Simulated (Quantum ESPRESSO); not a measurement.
# BaS2 (C2/c): cell and dielectric tensors by ph.x

Aim: the relaxed cell of BaS2 (C2/c) and its electronic and static dielectric tensors, which screen a charged defect from its periodic copies.

Method: Quantum ESPRESSO plane-wave DFT, PBEsol, GBRV 1.5 PBEsol potentials, in Quantum ESPRESSO 7.5.

## 1. Starting point

Symmetry: C2/c, No. 15, monoclinic system. Conventional cell: a = 9.371 Å, b = 4.807 Å, c = 9.104 Å, α = 90.00°, β = 117.96°, γ = 90.00°. Nearest to Ba lie 8 S at 3.18 to 3.27 Å. S has 1 S at 2.11 Å and 4 Ba at 3.18 to 3.27 Å nearest. Farther neighbours and most contacts between anions are not listed.

## 2. Relaxing cell and atoms

Linear response needs a structure at rest, so cell and atoms are relaxed first, and a last SCF run takes the basis of the final cell.

Contents of pw.in:

```
&CONTROL
  calculation = 'vc-relax'
  prefix = 'pwscf'
  outdir = './tmp'
  pseudo_dir = './pseudo'
  tprnfor = .true.
  tstress = .true.
  disk_io = 'low'
  nstep = 70
  forc_conv_thr = 0.00019
  etot_conv_thr = 0.0001
/
&SYSTEM
  ibrav = 0
  nat = 6
  ntyp = 2
  ecutwfc = 40
  ecutrho = 324
  nbnd = 26
  occupations = 'fixed'
/
&ELECTRONS
  conv_thr = 6d-09
  electron_maxstep = 100
  mixing_beta = 0.5
/
&IONS
  ion_dynamics = 'bfgs'
/
&CELL
  press_conv_thr = 0.3
/
ATOMIC_SPECIES
Ba   137.3270 ba_pbesol_v1.uspp.F.UPF
S     32.0600 s_pbesol_v1.4.uspp.F.UPF
CELL_PARAMETERS angstrom
   4.6856768000   -2.4036797000    0.0000000000
   4.6856768000    2.4036797000    0.0000000000
  -4.2692133000    0.0000000000    8.0412960000
ATOMIC_POSITIONS crystal
Ba     0.1424300500    0.8575699500    0.7500000000
Ba     0.8575699500    0.1424300500    0.2500000000
S      0.4846908000    0.1919942200    0.4796389100
S      0.8080057800    0.5153092000    0.0203610900
S      0.1919942200    0.4846908000    0.9796389100
S      0.5153092000    0.8080057800    0.5203610900
K_POINTS automatic
6 6 4 0 0 0
```

Launch:

```sh
OMP_NUM_THREADS=1 mpirun -n 4 pw.x -nk 4 -in pw.in > pw.out
```

The log of the run:

```text
[shortened: banners, details of potentials and solvers, and blank lines are left out]
     Message from routine setup:
     using ibrav=0 with symmetry is DISCOURAGED, use correct ibrav instead
     K-points division:     npool     =       4
     G-vector sticks info
     bravais-lattice index     =            0
     lattice parameter (alat)  =       9.9517  a.u.
     unit-cell volume          =    1222.3669 (a.u.)^3
     number of atoms/cell      =            6
     number of atomic types    =            2
     number of electrons       =        44.00
     number of Kohn-Sham states=           26
     kinetic-energy cutoff     =      40.0000  Ry
     charge density cutoff     =     324.0000  Ry
     scf convergence threshold =      6.0E-09
     mixing beta               =       0.5000
     number of iterations used =            8  plain     mixing
     energy convergence thresh.=      1.0E-04
     force convergence thresh. =      1.9E-04
     press convergence thresh. =      3.0E-01
     Exchange-correlation= SLA  PW   PSX  PSC
                           (   1   4  10   8   0   0   0)
     nstep                     =           70
     crystal axes: (cart. coord. in units of alat)
               a(1) = (   0.889758  -0.456432   0.000000 )
               a(2) = (   0.889758   0.456432   0.000000 )
               a(3) = (  -0.810676   0.000000   1.526953 )
     PseudoPot. # 1 for Ba read from file:
     ba_pbesol_v1.uspp.F.UPF
     Pseudo is Ultrasoft + core correction, Zval = 10.0
[...]
PseudoPot. # 2 for S  read from file:
     s_pbesol_v1.4.uspp.F.UPF
     Pseudo is Ultrasoft + core correction, Zval =  6.0
[...]
atomic species   valence    mass     pseudopotential
     Ba               10.00   137.32700     Ba( 1.00)
     S                 6.00    32.06000     S ( 1.00)
      4 Sym. Ops., with inversion, found ( 2 have fractional translation)
     site n.     atom                  positions (alat units)
         1        Ba     tau(   1) = (   0.2817509   0.3264129   1.1452149  )
         2        Ba     tau(   2) = (   0.6870891  -0.3264129   0.3817383  )
[...]
number of k points=    47
                       cart. coord. in units 2pi/alat
        k(    1) = (   0.0000000   0.0000000   0.0000000), wk =   0.0138889
        k(    2) = (   0.0000000   0.0000000   0.1637247), wk =   0.0277778
[...]
Dense  grid:   120417 G-vectors     FFT dimensions: (  60,  60, 100)
     Smooth grid:    41761 G-vectors     FFT dimensions: (  45,  45,  72)
     starting charge      43.9722, renormalised to      44.0000
     Self-consistent Calculation
     iteration #  1     ecut=    40.00 Ry     beta= 0.50
     total energy              =    -237.01119945 Ry
     estimated scf accuracy    <       0.14623838 Ry
     iteration #  2     ecut=    40.00 Ry     beta= 0.50
[...]
total energy              =    -237.03114060 Ry
     estimated scf accuracy    <       0.00000009 Ry
     iteration #  9     ecut=    40.00 Ry     beta= 0.50
[...]
k = 0.0000 0.0000 0.0000 (  5217 PWs)   bands (ev):
   -21.0881 -21.0705  -8.7328  -8.3861  -6.3329  -6.3043  -6.2933  -6.2636
    -6.2451  -5.8000  -4.0563  -3.9490   0.7775   0.8467   1.8312   2.6650
[...]
k = 0.0000 0.0000 0.1637 (  5200 PWs)   bands (ev):
   -21.0856 -21.0731  -8.6885  -8.4449  -6.3248  -6.3092  -6.2918  -6.2576
    -6.1821  -5.8605  -4.0408  -3.9649   0.7805   0.8213   2.0168   2.6878
[...]
[... the bands of further k-points are left out ...]
     highest occupied, lowest unoccupied level (ev):     5.5734    7.1479
!    total energy              =    -237.03114062 Ry
     estimated scf accuracy    <          4.8E-10 Ry
[...]
convergence has been achieved in   9 iterations
     Forces acting on atoms (cartesian axes, Ry/au):
     atom    1 type  1   force =     0.00000000    0.00126465    0.00000000
     atom    2 type  1   force =    -0.00000000   -0.00126465    0.00000000
[...]
Total force =     0.014768     Total SCF correction =     0.000015
          total   stress  (Ry/bohr**3)                   (kbar)     P=      -19.03
  -0.00012714   0.00000000  -0.00001727          -18.70        0.00       -2.54
  -0.00000000  -0.00012466   0.00000000           -0.00      -18.34        0.00
[...]
number of scf cycles    =   1
     number of bfgs steps    =   0
     enthalpy           new  =    -237.0311406235 Ry
     new trust radius        =       0.0240032435 bohr
[...]
new unit-cell volume =   1210.54747 a.u.^3 (   179.38463 Ang^3 )
[...]
CELL_PARAMETERS (angstrom)
   4.670783323  -2.396188807  -0.002023428
   4.670783323   2.396188807  -0.002023428
[...]
ATOMIC_POSITIONS (crystal)
Ba               0.1422908419        0.8577091581        0.7500000000
Ba               0.8577091581        0.1422908419        0.2500000000
[...]
Self-consistent Calculation
     iteration #  1     ecut=    40.00 Ry     beta= 0.50
     total energy              =    -237.03276444 Ry
     estimated scf accuracy    <       0.00004628 Ry
[... 88 further cycles ...]
     iteration #  2     ecut=    40.00 Ry     beta= 0.50
[...]
total energy              =    -237.03679149 Ry
     estimated scf accuracy    <          6.9E-10 Ry
     iteration # 11     ecut=    40.00 Ry     beta= 0.50
     End of self-consistent calculation
          k = 0.0000 0.0000 0.0000 (  4899 PWs)   bands (ev):
   -20.3032 -20.2792  -8.2818  -7.8622  -5.5912  -5.5627  -5.5449  -5.5161
    -5.4856  -4.9479  -3.4860  -3.3668   1.1606   1.1988   2.2902   3.2236
[...]
k = 0.0004 0.0000 0.1655 (  4888 PWs)   bands (ev):
   -20.2997 -20.2827  -8.2286  -7.9342  -5.5818  -5.5661  -5.5430  -5.5015
    -5.4169  -5.0223  -3.4690  -3.3847   1.1610   1.1801   2.4891   3.2464
[...]
[... the bands of further k-points are left out ...]
     highest occupied, lowest unoccupied level (ev):     6.1439    7.5685
!    total energy              =    -237.03679149 Ry
     estimated scf accuracy    <          2.0E-11 Ry
     The total energy is the sum of the following terms:
     one-electron contribution =     -13.30215212 Ry
     hartree contribution      =      25.53897858 Ry
     xc contribution           =     -88.82573003 Ry
     ewald contribution        =    -160.44788792 Ry
     convergence has been achieved in  11 iterations
     Forces acting on atoms (cartesian axes, Ry/au):
     atom    1 type  1   force =    -0.00000000   -0.00003808   -0.00000000
     atom    2 type  1   force =     0.00000000    0.00003808    0.00000000
[...]
Total force =     0.000256     Total SCF correction =     0.000007
          total   stress  (Ry/bohr**3)                   (kbar)     P=       -0.12
   0.00000020   0.00000000   0.00000080            0.03        0.00        0.12
  -0.00000000  -0.00000127  -0.00000000           -0.00       -0.19       -0.00
[...]
JOB DONE.
```

The job ended after 9.8 min (4 MPI ranks of Arm Neoverse V2, shared host; peak memory 1.2 GiB).

The volume goes from 181.14 to 170.64 Å³, a change of -5.8 %.

## 3. Response to a field and to displacements

After an SCF run on the relaxed cell, ph.x solves the response to a uniform field (electronic tensor, Born charges) and to each displacement at the zone centre; dynmat.x imposes the sum rule and adds the polar modes' share, which gives the static tensor.

Contents of pw.in:

```
&CONTROL
  calculation = 'scf'
  prefix = 'pwscf'
  outdir = './tmp'
  pseudo_dir = './pseudo'
  tprnfor = .true.
  disk_io = 'low'
/
&SYSTEM
  ibrav = 0
  nat = 6
  ntyp = 2
  ecutwfc = 40
  ecutrho = 324
  nbnd = 26
  occupations = 'fixed'
/
&ELECTRONS
  conv_thr = 6d-09
  electron_maxstep = 100
  mixing_beta = 0.5
/
ATOMIC_SPECIES
Ba   137.3270 ba_pbesol_v1.uspp.F.UPF
S     32.0600 s_pbesol_v1.4.uspp.F.UPF
CELL_PARAMETERS angstrom
   4.5518824059   -2.3565519377   -0.0114954564
   4.5518824059    2.3565519377   -0.0114954564
  -4.1673375646    0.0000000000    7.9645554661
ATOMIC_POSITIONS crystal
Ba     0.1398697507    0.8601302493    0.7500000000
Ba     0.8601302493    0.1398697507    0.2500000000
S      0.4840857967    0.1978906507    0.4787897410
S      0.8021093493    0.5159142033    0.0212102590
S      0.1978906507    0.4840857967    0.9787897410
S      0.5159142033    0.8021093493    0.5212102590
K_POINTS automatic
6 6 4 0 0 0
```

Contents of ph.in:

```
dielectric tensors
&INPUTPH
  prefix = 'pwscf'
  outdir = './tmp'
  tr2_ph = 1d-15
  epsil = .true.
  trans = .true.
  fildyn = 'dyn'
  alpha_mix(1) = 0.5
/
0.0 0.0 0.0
```

Contents of dynmat.in:

```
&INPUT
  fildyn = 'dyn'
  asr = 'crystal'
  lperm = .true.
/
```

Launch:

```sh
OMP_NUM_THREADS=1 mpirun -n 4 pw.x -nk 4 -in pw.in > pw.out
OMP_NUM_THREADS=1 mpirun -n 4 ph.x -nk 4 -in ph.in > ph.out
OMP_NUM_THREADS=1 dynmat.x -in dynmat.in > dynmat.out
```

The log of the run:

```text
[shortened: banners, details of potentials and solvers, and blank lines are left out]
[banner, memory and clock lines left out]
     ./tmp/pwscf.save/
     IMPORTANT: XC functional enforced from input :
     Exchange-correlation= PBESOL
                           (   1   4  10   8   0   0   0)
     Any further DFT definition will be discarded
     Please, verify this is what you really want
     G-vector sticks info
     Number and degeneracy of irreps per q-point
       N         xq(1)         xq(2)         xq(3)   N irreps
       1   0.000000000   0.000000000   0.000000000      18
     No degeneracy
     Calculation of q =    0.0000000   0.0000000   0.0000000
     dielectric tensors
     bravais-lattice index     =            0
     lattice parameter (alat)  =       9.6862  a.u.
     unit-cell volume          =    1151.5477 (a.u.)^3
     number of atoms/cell      =            6
     number of atomic types    =            2
     kinetic-energy cut-off    =      40.0000  Ry
     charge density cut-off    =     324.0000  Ry
     convergence threshold     =      1.0E-15
     beta                      =       0.5000
     number of iterations used =            4
     Exchange-correlation= PBESOL
                           (   1   4  10   8   0   0   0)
     crystal axes: (cart. coord. in units of alat)
               a(1) = (  0.8880 -0.4597 -0.0022 )
               a(2) = (  0.8880  0.4597 -0.0022 )
               a(3) = ( -0.8130  0.0000  1.5538 )
     Atoms inside the unit cell:
     site n.  atom      mass           positions (alat units)
        1  Ba    137.3270   tau(    1) = (    0.27828    0.33114    1.16314  )
        2  Ba    137.3270   tau(    2) = (    0.68479   -0.33114    0.38622  )
        3  S      32.0600   tau(    3) = (    0.21636   -0.13158    0.74243  )
        4  S      32.0600   tau(    4) = (    1.15322   -0.13158    0.03000  )
        5  S      32.0600   tau(    5) = (   -0.19015    0.13158    1.51935  )
        6  S      32.0600   tau(    6) = (    0.74671    0.13158    0.80692  )
     Computing dynamical matrix for
                    q = (   0.0000000   0.0000000   0.0000000 )
      5 Sym.Ops. (with q -> -q+G )
     G cutoff =  770.0065  ( 113461 G-vectors)     FFT grid: ( 60, 60,100)
     G cutoff =  380.2501  (  39375 G-vectors)  smooth grid: ( 40, 40, 72)
     number of k points=    47
                       cart. coord. in units 2pi/alat
        k(    1) = (   0.0000000   0.0000000   0.0000000), wk =   0.0138889
[... left out ...]
     PseudoPot. # 1 for Ba read from file:
     ba_pbesol_v1.uspp.F.UPF
     Pseudo is Ultrasoft + core correction, Zval = 10.0
[...]
PseudoPot. # 2 for S  read from file:
     s_pbesol_v1.4.uspp.F.UPF
     Pseudo is Ultrasoft + core correction, Zval =  6.0
[...]
Mode symmetry, C_2h (2/m)  point group:
     Electric field:
     Dielectric constant
     Born effective charges as d Force / d E
     Atomic displacements:
     There are   18 irreducible representations
     Representation     1      1 modes -  To be done
     Representation     2      1 modes -  To be done
     Representation     3      1 modes -  To be done
[... left out ...]
      E*z (       -0.09621        0.06149       -1.40909 )
           atom    4  S     Mean Z*:       -1.32887
      E*x (       -1.26782       -0.25122       -0.04148 )
      E*y (       -0.13974       -1.30970       -0.05882 )
      E*z (       -0.09621       -0.06149       -1.40909 )
           atom    5  S     Mean Z*:       -1.32887
      E*x (       -1.26782       -0.25122       -0.04148 )
      E*y (       -0.13974       -1.30970       -0.05882 )
      E*z (       -0.09621       -0.06149       -1.40909 )
           atom    6  S     Mean Z*:       -1.32887
      E*x (       -1.26782        0.25122       -0.04148 )
      E*y (        0.13974       -1.30970        0.05882 )
      E*z (       -0.09621        0.06149       -1.40909 )
     Representation #   1 mode #   1
     Self-consistent Calculation
[... left out ...]
     Self-consistent Calculation
[... left out ...]
     Self-consistent Calculation
[... left out ...]
     Self-consistent Calculation
[... left out ...]
     Self-consistent Calculation
[... left out ...]
          Dielectric constant in cartesian axis
          (       7.177251922       0.000000000       0.046558766 )
          (      -0.000000000       5.202145781      -0.000000000 )
          (       0.046558804       0.000000000       4.619526575 )
[... left out ...]
     freq (    1) =      -0.118035 [THz] =      -3.937218 [cm-1]
     freq (    2) =      -0.109161 [THz] =      -3.641233 [cm-1]
     freq (    3) =      -0.108123 [THz] =      -3.606606 [cm-1]
     freq (    4) =       2.031624 [THz] =      67.767681 [cm-1]
     freq (    5) =       2.454223 [THz] =      81.864056 [cm-1]
     freq (    6) =       2.494795 [THz] =      83.217391 [cm-1]
     freq (    7) =       3.147298 [THz] =     104.982565 [cm-1]
     freq (    8) =       3.990606 [THz] =     133.112292 [cm-1]
     freq (    9) =       4.541018 [THz] =     151.472060 [cm-1]
     freq (   10) =       4.928080 [THz] =     164.383052 [cm-1]
     freq (   11) =       4.931192 [THz] =     164.486861 [cm-1]
     freq (   12) =       4.941262 [THz] =     164.822774 [cm-1]
     freq (   13) =       4.947077 [THz] =     165.016729 [cm-1]
     freq (   14) =       5.284413 [THz] =     176.269060 [cm-1]
     freq (   15) =       5.368842 [THz] =     179.085298 [cm-1]
     freq (   16) =       5.585277 [THz] =     186.304803 [cm-1]
     freq (   17) =      13.487290 [THz] =     449.887574 [cm-1]
     freq (   18) =      13.550137 [THz] =     451.983916 [cm-1]
[... left out ...]
     freq (   1-   1) =         -3.9  [cm-1]   --> B_u             I
     freq (   2-   2) =         -3.6  [cm-1]   --> A_u             I
     freq (   3-   3) =         -3.6  [cm-1]   --> B_u             I
     freq (   4-   4) =         67.8  [cm-1]   --> B_g             R
     freq (   5-   5) =         81.9  [cm-1]   --> A_g             R
     freq (   6-   6) =         83.2  [cm-1]   --> A_u             I
     freq (   7-   7) =        105.0  [cm-1]   --> B_u             I
     freq (   8-   8) =        133.1  [cm-1]   --> B_g             R
     freq (   9-   9) =        151.5  [cm-1]   --> B_u             I
     freq (  10-  10) =        164.4  [cm-1]   --> B_g             R
     freq (  11-  11) =        164.5  [cm-1]   --> A_g             R
     freq (  12-  12) =        164.8  [cm-1]   --> B_u             I
     freq (  13-  13) =        165.0  [cm-1]   --> A_u             I
     freq (  14-  14) =        176.3  [cm-1]   --> B_g             R
     freq (  15-  15) =        179.1  [cm-1]   --> A_u             I
     freq (  16-  16) =        186.3  [cm-1]   --> A_g             R
     freq (  17-  17) =        449.9  [cm-1]   --> B_g             R
     freq (  18-  18) =        452.0  [cm-1]   --> A_g             R
```

Elapsed: 43 min, on 4 MPI ranks; peak memory 1 GiB; 2.9 h of CPU time.

dynmat.x ends with

```
# mode   [cm-1]    [THz]      IR
    1     -0.00   -0.0000    0.0000
    2     -0.00   -0.0000    0.0000
    3      0.00    0.0000    0.0000
    4     67.77    2.0316    0.0000
    5     81.86    2.4542    0.0000
    6     83.23    2.4950    1.8716
    7    104.98    3.1474    1.6232
    8    133.11    3.9906    0.0000
    9    151.55    4.5435    6.9015
   10    164.38    4.9281    0.0000
   11    164.49    4.9312    0.0000
   12    164.82    4.9410    6.8851
   13    165.02    4.9470    4.5583
   14    176.27    5.2844    0.0000
   15    179.10    5.3692    0.8791
   16    186.30    5.5853    0.0000
   17    449.89   13.4873    0.0000
   18    451.98   13.5501    0.0000

Electronic dielectric permittivity tensor (relative, adimensional)
         7.177252   -0.000000    0.046559
         0.000000    5.202146    0.000000
         0.046559   -0.000000    4.619527

 ... with zone-center polar mode contributions
        11.545962   -0.000000    0.116268
        -0.000000   11.014383    0.000000
         0.116268    0.000000    9.015104
```

Electronic dielectric tensor:

```
7.18 0.00 0.05
0.00 5.20 0.00
0.05 0.00 4.62
```

Static dielectric tensor:

```
11.55  0.00  0.12
 0.00 11.01  0.00
 0.12  0.00  9.02
```

Optical modes at the zone centre without the long-range field (cm⁻¹): 68, 82, 83, 105, 133, 152, 164, 164, 165, 165, 176, 179, 186, 450, 452.

## 4. What came out

| Quantity | Value |
| --- | --- |
| electronic dielectric constant, mean | 5.67 |
| static dielectric constant, mean | 10.53 |
| lowest optical mode | 68 cm⁻¹ |
| highest optical mode without the long-range field | 452 cm⁻¹ |

The electrons alone screen by 5.67 on average and the ions raise this to 10.53, so the ions give 46 % of the static constant. The static tensor is anisotropic, from 9.01 to 11.55. All optical modes are real, so the cell is stable against zone-centre distortions; other wavevectors weren't tested. A semilocal functional tends to give too large an electronic constant, the mesh wasn't converged for it, and all is harmonic and at 0 K.

[Logs are printed without paths, hosts, clocks, repeated set-up lines and the standing remarks that a program may print on its own settings, such as how far it seeks lower states.]

[Hosts, paths, dates, database ids (printed as entryN), source tags and the programs' standing remarks are cut or masked in the printed files.]
